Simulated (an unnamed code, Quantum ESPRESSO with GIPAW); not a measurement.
# 17O and 77Se NMR of SeO2, calculated, part 2 of 2

Aim: the magnetic shielding tensor of every site in SeO2 and the field gradients at its nuclei.

Quantum ESPRESSO with GIPAW; PBEsol.

So far. Step 3 (Shieldings): In this run the largest span is that of Se(2) (site symmetry m), with principal values -183.6, -45.1 and 769.2 ppm.

## Step 4: Field gradients

Level of this step: DFT, PBEsol, plane-wave PAW, default files, scalar-relativistic, field gradients (unnamed code).

17O has a quadrupole moment, which couples to the field gradient and broadens the lines. The gradient is a property of the ground-state density and needs no response; it is taken from a second code that counts the whole PAW charge. C_Q = eQV_zz/h, with Q = -0.02558 barn for 17O.

This step: DFT, PBEsol, plane-wave PAW, default files (PAW set soft_2), scalar-relativistic, field gradients (unnamed code), on the same atoms.

The input, input.yaml:

```yaml
crystal:
  lattice:
    - [5.0722, 0.0, 0.0]
    - [0.0, 4.4704, 0.0]
    - [0.0, 0.0, 7.5309]
  atoms:
    - { symbol: Se, position: [0.0, 0.8816574282, 0.8748338284] }
    - { symbol: Se, position: [0.0, 0.1183425718, 0.3748338284] }
    - { symbol: Se, position: [0.5, 0.7379709003, 0.5037081825] }
    - { symbol: Se, position: [0.5, 0.2620290997, 0.0037081825] }
    - { symbol: O, position: [0.0, 0.245417404, 0.1682836031] }
    - { symbol: O, position: [0.0, 0.754582596, 0.6682836031] }
    - { symbol: O, position: [0.5, 0.3755362848, 0.4649065856] }
    - { symbol: O, position: [0.5, 0.6244637152, 0.9649065856] }
    - { symbol: O, position: [0.2511715738, 0.8360604204, 0.3390339002] }
    - { symbol: O, position: [0.7488284262, 0.1639395796, 0.8390339002] }
    - { symbol: O, position: [0.7488284262, 0.8360604204, 0.3390339002] }
    - { symbol: O, position: [0.2511715738, 0.1639395796, 0.8390339002] }
kpoints:
  mp_grid: { grid: [4, 4, 3] }
scf:
  occupations: { method: fixed }
hamiltonian:
  xc: pbesol
  pseudopotentials: { kind: paw, frozen_core: stored }
output:
  forces: false
  stress: false
  efg: { quadrupole_moments_barn: { O: -0.02558 } }
  write_density: true
  write_potential: true
  elf: true
  volumetric_format: npy
```

On the command line:

```
$ dft run input.yaml --threads 4 --pin off --max-ram 8192MiB --backend cpu --events-out ev --progress --plain --runs-dir out
```

The log of the run:

```text
[... set-up, SCF cycles and energies left out ...]
--- PAW observables at the nuclei: V_zz in 10²¹ V/m², potentials from the cell's mean, atoms counted from 1 ---
  atom   1  Se V_zz =   -34.509706   η = 0.2304   by run symmetry: allowed
  atom   2  Se V_zz =   -34.509706   η = 0.2304   by run symmetry: allowed
  atom   3  Se V_zz =   -34.447140   η = 0.2409   by run symmetry: allowed
  atom   4  Se V_zz =   -34.447140   η = 0.2409   by run symmetry: allowed
  atom   5  O  V_zz =   +13.415137   η = 0.2667   by run symmetry: allowed   C_q = -8.2976 MHz
  atom   6  O  V_zz =   +13.415137   η = 0.2667   by run symmetry: allowed   C_q = -8.2976 MHz
  atom   7  O  V_zz =   +13.682286   η = 0.3007   by run symmetry: allowed   C_q = -8.4628 MHz
  atom   8  O  V_zz =   +13.682286   η = 0.3007   by run symmetry: allowed   C_q = -8.4628 MHz
  atom   9  O  V_zz =   +14.437870   η = 0.9511   by run symmetry: allowed   C_q = -8.9301 MHz
  atom  10  O  V_zz =   +14.437870   η = 0.9511   by run symmetry: allowed   C_q = -8.9301 MHz
  atom  11  O  V_zz =   +14.437870   η = 0.9511   by run symmetry: allowed   C_q = -8.9301 MHz
  atom  12  O  V_zz =   +14.437870   η = 0.9511   by run symmetry: allowed   C_q = -8.9301 MHz
--- Band table (eV; the first three rows and the last of 18) ---
  k-point 0: bands = ["-43.8913", "-43.8912", "-43.8824", "-43.8823", "-43.8814", "-43.8814", "-43.8770", "-43.8770", "-43.7652", "-43.7651", "-43.7595", "-43.7592", "-43.7528", "-43.7526", "-43.7511", "-43.7510", "-43.6959", "-43.6959", "-43.6917", "-43.6916", "-15.9074", "-15.6397", "-13.7066", "-13.5857", "-12.7235", "-12.6807", "-12.3080", "-12.1842", "-7.2786", "-7.2003", "-4.5129", "-3.4471", "-1.1985", "-1.192 [...]
  k-point 1: bands = ["-43.8912", "-43.8912", "-43.8824", "-43.8824", "-43.8814", "-43.8814", "-43.8770", "-43.8770", "-43.7651", "-43.7651", "-43.7594", "-43.7593", "-43.7528", "-43.7527", "-43.7511", "-43.7510", "-43.6959", "-43.6959", "-43.6917", "-43.6916", "-15.8464", "-15.7133", "-13.6662", "-13.6068", "-12.7129", "-12.6915", "-12.2808", "-12.2187", "-7.2591", "-7.2200", "-4.2971", "-3.7799", "-1.1315", "-1.109 [...]
  k-point 2: bands = ["-43.8912", "-43.8911", "-43.8825", "-43.8824", "-43.8814", "-43.8813", "-43.8770", "-43.8770", "-43.7651", "-43.7651", "-43.7594", "-43.7592", "-43.7528", "-43.7527", "-43.7510", "-43.7509", "-43.6959", "-43.6959", "-43.6917", "-43.6916", "-15.8068", "-15.5632", "-13.7912", "-13.6483", "-12.7114", "-12.6732", "-12.3551", "-12.2540", "-7.2500", "-7.2240", "-4.8086", "-3.9298", "-1.3845", "-1.134 [...]
  k-point 17: bands = ["-43.8890", "-43.8890", "-43.8853", "-43.8853", "-43.8809", "-43.8808", "-43.8769", "-43.8769", "-43.7651", "-43.7651", "-43.7594", "-43.7593", "-43.7526", "-43.7526", "-43.7512", "-43.7511", "-43.6956", "-43.6956", "-43.6919", "-43.6919", "-14.9510", "-14.8103", "-14.8034", "-14.7947", "-12.6076", "-12.5861", "-12.5095", "-12.3207", "-5.8135", "-5.7511", "-5.7178", "-5.6654", "-1.4970", "-1.14 [...]

[the lines on potentials at the nuclei are left out]
```

It took 6.2 s on 4 threads of Arm Neoverse V2, shared host; peak memory 0.56 GiB.

Among nuclei of half-integer spin the second-order effect is largest for 17O on O(3) (spin 5/2, C_Q -8.93 MHz): at 9.4 T it moves the centre of gravity of the MAS line by -211 ppm from δ_iso, and by a quarter of that at twice the field, by δ_Q = −(3/40)(C_Q/ν0)²(1 + η²/3)[I(I+1) − 3/4]/[I²(2I−1)²] × 10⁶ ppm with ν0 = 54.3 MHz.

## Step 5: Sites, surroundings and shifts

Covalently bonded atoms count as neighbours within 1.18 times the sum of their radii. Otherwise a cation's neighbours lie within 1.2 times its shortest bond (1.3 for large cations, each anion's radius taken off where they differ), and an anion's are the cations that count it.

| site | atom no. | atoms in cell | surroundings | bonds (Å) | σ_iso (ppm) | C_Q (MHz) | η_Q |
| --- | --- | --- | --- | --- | --- | --- | --- |
| Se(1) | 1 | 2 | SeO3 | 1.66 to 1.81 | 206.4 | - | - |
| Se(2) | 3 | 2 | SeO3 | 1.65 to 1.82 | 180.2 | - | - |
| O(1) | 5 | 2 | bound to Se | 1.656 | -73.4 | -8.30 | 0.27 |
| O(2) | 7 | 2 | bound to Se | 1.646 | -62.0 | -8.46 | 0.30 |
| O(3) | 9 | 4 | bound to Se2 | 1.81 to 1.82 | -114.1 | -8.93 | 0.95 |

The 2 Se sites spread over 26.3 ppm in shielding, from Se(2) (least shielded) to Se(1). By surroundings the O shieldings are 2-coordinate: -114.1; 1-coordinate: -73.4 to -62.0 ppm.

Simulated spectrum: 17O static powder, 9.4 T (54.3 MHz), central transition to second order, lines broadened by 33 ppm; the axis counts ppm from the isotropic position of O(2), as −Δσ; rigid lattice, with dipolar and J couplings and satellite transitions left out.

```csv
offset (ppm),intensity
823,0.00
759,0.00
695,0.00
631,0.03
572,0.11
508,0.12
445,0.13
386,0.14
322,0.16
258,0.47
229,1.00
199,0.78
135,0.78
72,0.93
47,0.96
8,0.85
-51,0.72
-115,0.66
-179,0.65
-238,0.66
-301,0.75
-341,0.87
-365,0.80
-424,0.63
-488,0.50
-552,0.35
-616,0.24
-674,0.16
-738,0.15
-802,0.14
-861,0.14
-925,0.13
-989,0.12
-1047,0.02
-1111,0.00
-1175,0.00
-1234,0.00
```

Most prominent maxima (ppm: height): 229: 1.00, 47: 0.96, -341: 0.87.

Simulated spectrum: 77Se static powder, 20 T (163.1 MHz), lines broadened by 19 ppm; the axis counts ppm from the isotropic position of Se(1), as −Δσ; rigid lattice, with dipolar and J couplings left out.

offset (ppm), intensity and a bar:
```
      504       0.00 
      468       0.00 
      431       0.00 
      394       0.09 ###
      361       0.30 #########
      324       0.35 ###########
      287       0.70 #####################
      253       0.97 #############################
      251       0.98 #############################
      217       0.86 ##########################
      180       1.00 ##############################
      146       0.74 ######################
      110       0.61 ##################
       73       0.54 ################
       36       0.49 ###############
        3       0.46 ##############
      -34       0.43 #############
      -71       0.40 ############
     -105       0.38 ############
     -141       0.37 ###########
     -178       0.35 ###########
     -212       0.34 ##########
     -248       0.33 ##########
     -285       0.32 #########
     -322       0.30 #########
     -356       0.30 #########
     -392       0.29 #########
     -429       0.28 ########
     -463       0.26 ########
     -499       0.13 ####
     -536       0.12 ####
     -570       0.03 #
     -606       0.00 
     -643       0.00 
     -677       0.00
```

Most prominent maxima (ppm: height): 251: 0.98, 180: 1.00.

## Step 6: Result

Each row names what was changed: another cutoff tests the basis.

Changes of σ_iso (ppm) against the run above (PBEsol, cutoffs 65 and 390 Ry, mesh 4×4×3). A run is marked as doubtful where the f-sum miss passes 0.015 electrons, or that much for each three atoms in larger cells (with Tl, Pb, Hg, Bi or Sn a third of that, or a mesh spacing over 0.26 Å⁻¹), or where the susceptibility is unphysically large.

| run | f-sum miss | Se(1) | Se(2) | O(1) | O(2) | O(3) |
| --- | --- | --- | --- | --- | --- | --- |
| cutoffs 40 and 330 Ry (marked) | 0.24 | -131.8 | -132.0 | -0.0 | -0.1 | +0.2 |

## Step 7: A run with a fault

For contrast, the same job on a spoilt input.

The input, nmr.in:

```
&inputgipaw
  job = 'nmr'
  prefix = 'x'
  tmp_dir = './tmp/'
  restart_mode = 'from_scratch'
  verbosity = 'low'
  q_gipaw = 1.0d-06
  spline_ps = .true.
  conv_threshold = 1.0d-11
  use_nmr_macroscopic_shape = .false.
  pawproj(1) = .true.
  pawproj(2) = .true.
/
```

On the command line:

```
$ mpirun -np 4 gipaw.x -in nmr.in > nmr.out
```

The log of the run:

```text
[banner, memory and clock lines left out]
[a note of our patched build left out]

     Parallelizing q-star over 1 images

     IMPORTANT: XC functional enforced from input :
     Exchange-correlation= PBESOL
                           (   1   4  10   8   0   0   0)
     Any further DFT definition will be discarded
     Please, verify this is what you really want

     Check: negative core charge=   -0.000003
[...]
alpha_pv=     98.1191 eV

     spline_ps is .false., expect some extrapolation errors

     q-space interpolation up to    78.00 Rydberg

     GIPAW job: nmr
     NMR macroscopic correction: no
[...]
Computing the magnetic susceptibility     isolve=0    ethr=  0.1000E-10
     Starting from scratch
     k-point #    1 of     8      pool #  1
[...]
```

The run was cut off at the time limit set for it, so what the fault does to the result is not seen. The fault: a field wave vector far too short. The result is a difference divided by q, so numerical noise grows.

## Step 8: Summary of results

* 17O shielding without shape term: -114.1, -73.4, -62.0 ppm
* 17O size of C_Q: 8.93, 8.30, 8.46 MHz
* 77Se shielding without shape term: 180.2, 206.4 ppm

What this shows: 17O has 3 sites, in the ratio 2:1:1: O(3) (bound to Se2) at a shielding of -114.1, O(1) (bound to Se) at a shielding of -73.4 and O(2) (bound to Se) at a shielding of -62.0 ppm, shape term left out. A shift needs a reference, δ = σ_ref − σ, fixed on measured compounds; for 17O of this kind at this level too few were at hand, or they scattered too widely about a line, so none is given. A finer mesh and a higher cutoff were not carried through on these files. In PBE checks against another PAW code, field gradients made this way came out (cores as stored) 4 to 9 % larger on O (three silicas and corundum) and 6 % smaller on Al (corundum alone). This build of gipaw.x prints that it is not audited and that its numbers are no references by themselves. It also reports spline_ps as false although the input sets it; why was not traced. The field gradients use PAW files made for PBE.

[Banner, clock, file and message-heading lines were taken out of the pw.x and gipaw.x logs.]

[Logs are printed without paths, hosts, clocks, repeated set-up lines and the standing remarks that a program may print on its own settings, such as how far it seeks lower states.]

[Hosts, paths, dates, database ids (printed as entryN), source tags and the programs' standing remarks are cut or masked in the printed files.]

[Where no reference line passes its bar on scatter, no shift is given, so a measured shift of this compound may stand uncompared.]

[This study's Quantum ESPRESSO runs used a patched development version (8.0dev).]
